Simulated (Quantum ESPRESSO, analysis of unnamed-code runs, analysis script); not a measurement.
# Calculated records

### How much does a low cutoff cost V_Mg-V_H in MgH2 (P4_2/mnm)? (Quantum ESPRESSO)

The cell holds 70 atoms: 23 Mg and 47 H. Its edges and angles: a = 8.950 Å, b = 8.950 Å, c = 9.023 Å, α = 90.0°, β = 90.0°, γ = 90.0°. It derives from MgH2 (space group P4_2/mnm). Nearest the centre at fractional (0.576, 0.576, 0.667): H34 at 2.29 Å, H28 at 2.31 Å, H54 at 2.31 Å, H48 at 2.31 Å, Mg67 at 2.56 Å, Mg61 at 2.56 Å, H15 at 2.89 Å, Mg56 at 3.08 Å. The cell carries charge −2.

* method: Quantum ESPRESSO plane-wave DFT, PBEsol, GBRV 1.5 PBEsol potentials; relaxation of all atoms of a defect supercell at fixed charge in a uniform background (and 1 further level or step)
* program: Quantum ESPRESSO 7.5 and analysis script
* settings of one run: k points one point (1/4, 1/4, 1/4), cutoff 544.228 eV, 144 bands, potential files Mg: mg_pbesol_v1.4.uspp.F.UPF, H: h_pbesol_v1.4.uspp.F.UPF, valence Mg: 10.0, H: 1.0 e, potential kinds Mg: us, H: us, pp set GBRV 1.5 PBEsol, ecut scale 0.9, twin task dl-ca4eb880874f256a, cell from relaxed with Quantum ESPRESSO at this level in an earlier run
* cost: 6 runs, 68 min in all on 2 MPI ranks of Arm Neoverse V1, shared host (the runs of this entry)
* notes: The cell carries charge −2 in a uniform background. The program’s warnings: the system is metallic, specify occupations. Of the steps between neighbouring charges, (−1/−2) (3.59 eV) lies outside the gap. Where such a step puts a carrier into a host band, it costs more at these k-points than at the band edge (no band-filling term is applied), and its value means little; where the carrier stays bound, the too small gap or a large relaxation puts the step outside. Runs at charge 0 and +1 gave no result, so steps to that charge are missing. Limits: one k-point off the zone centre stands for the whole zone; periodic copies of the defect are only 9.0 Å apart; PBEsol makes the gap too small and tends to spread out bound carriers.
* difference in the gap: 0.003 eV
* largest difference in a level: 0.003 eV
* largest difference in a formation energy: 0.081 eV

The corrected levels differ by at most 0.003 eV, the gaps by 0.003 eV and the formation energies by 0.081 eV. The cutoff of 27 Ry gives no stable level inside the gap between charges −2 and −1 (the lowest state changes at (−1/−2) 3.58 eV), in a gap of 3.52 eV.

[Hosts, paths, dates, database ids (printed as entryN), source tags and the programs' standing remarks are cut or masked in the printed files.]
